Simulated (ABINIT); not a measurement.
Ca2FeH6 (Fm-3m), treated twice.

```
Ca Fe H
1.0
     0.00000    3.49608    3.49608
     3.49608    0.00000    3.49608
     3.49608    3.49608    0.00000
Ca Fe H
2 1 6
Direct
  0.25000 0.25000 0.25000
  0.75000 0.75000 0.75000
  0.00000 0.00000 0.00000
  0.77197 0.22803 0.22803
  0.22803 0.77197 0.77197
  0.22803 0.77197 0.22803
  0.77197 0.22803 0.77197
  0.22803 0.22803 0.77197
  0.77197 0.77197 0.22803
```

The cell and positions are those that the Materials Project relaxed with its own functionals (PBE, PBE+U or r2SCAN), kept fixed.

The first (ABINIT, G0W0 on LDA, norm-conserving files, 2×2×2 mesh, 77 bands, screening to 106.1 eV, Godby-Needs plasmon pole) moved the gap on the mesh from 1.21 eV to 2.36 eV.

Q: What gap does the second give (ABINIT, evGW0 on LDA, norm-conserving files, 2×2×2 mesh, 77 bands, screening to 106.1 eV, Godby-Needs plasmon pole, carried to self-consistency)?

2.47 eV, that is +0.12 eV from the first. Updating the levels in G widens the gap a little.

The 2×2×2 mesh is coarse for this cell, which bears on the long-range parts of exchange and screening.

The runs have no spin polarisation. For a closed low-spin shell that is the natural state; where a d or f shell is open it is a constraint, and the gap is then not the crystal's own.

Wall times in the study that this comes from, which may hold more runs than are used here (ABINIT, LDA, Ca2FeH6, 9 atoms, cutoff 39 Ha), all on 4 MPI ranks of Arm Neoverse V2, shared host:

| run | k-mesh | bands | screening cutoff | frequencies | runs | wall time |
| --- | --- | --- | --- | --- | --- | --- |
| SCF | 6×6×6 | – | – | – | 1 | 44 s |
| states at fixed density | 2×2×2 | 83 | – | – | 1 | 17 s |
| screening | 2×2×2 | 77 | 3.9 Ha | plasmon pole | 1 | 8 s |
| G0W0 self-energy | 2×2×2 | 77 | 3.9 Ha | plasmon pole | 1 | 4.2 s |
| evGW0 self-energy, one cycle | 2×2×2 | 77 | 3.9 Ha | plasmon pole | 4 | 10 s each |

Each time is that of one step. Some steps read the files of earlier runs, which need not all be listed here.

[Paths, hosts, dates, memory and timing lines, banners, echoed tables and standing remarks are left out of the program output.]

[Logs are printed without paths, hosts, clocks, repeated set-up lines and the standing remarks that a program may print on its own settings, such as how far it seeks lower states.]

[Runs of the session that timed out or met a known fault of the program may be left out.]

[Hosts, paths, dates, database ids (printed as entryN), source tags and the programs' standing remarks are cut or masked in the printed files.]

[G0W0 gaps are taken among the corrected bands and points alone; a level outside them can change the order at an edge.]

[Where the unnamed code stands beside ABINIT at settings called matched, ABINIT's density can come from a denser mesh and the files from another edition; pairs whose starting gaps differed by over 0.03 eV were left out, so agreement reads better than it is.]
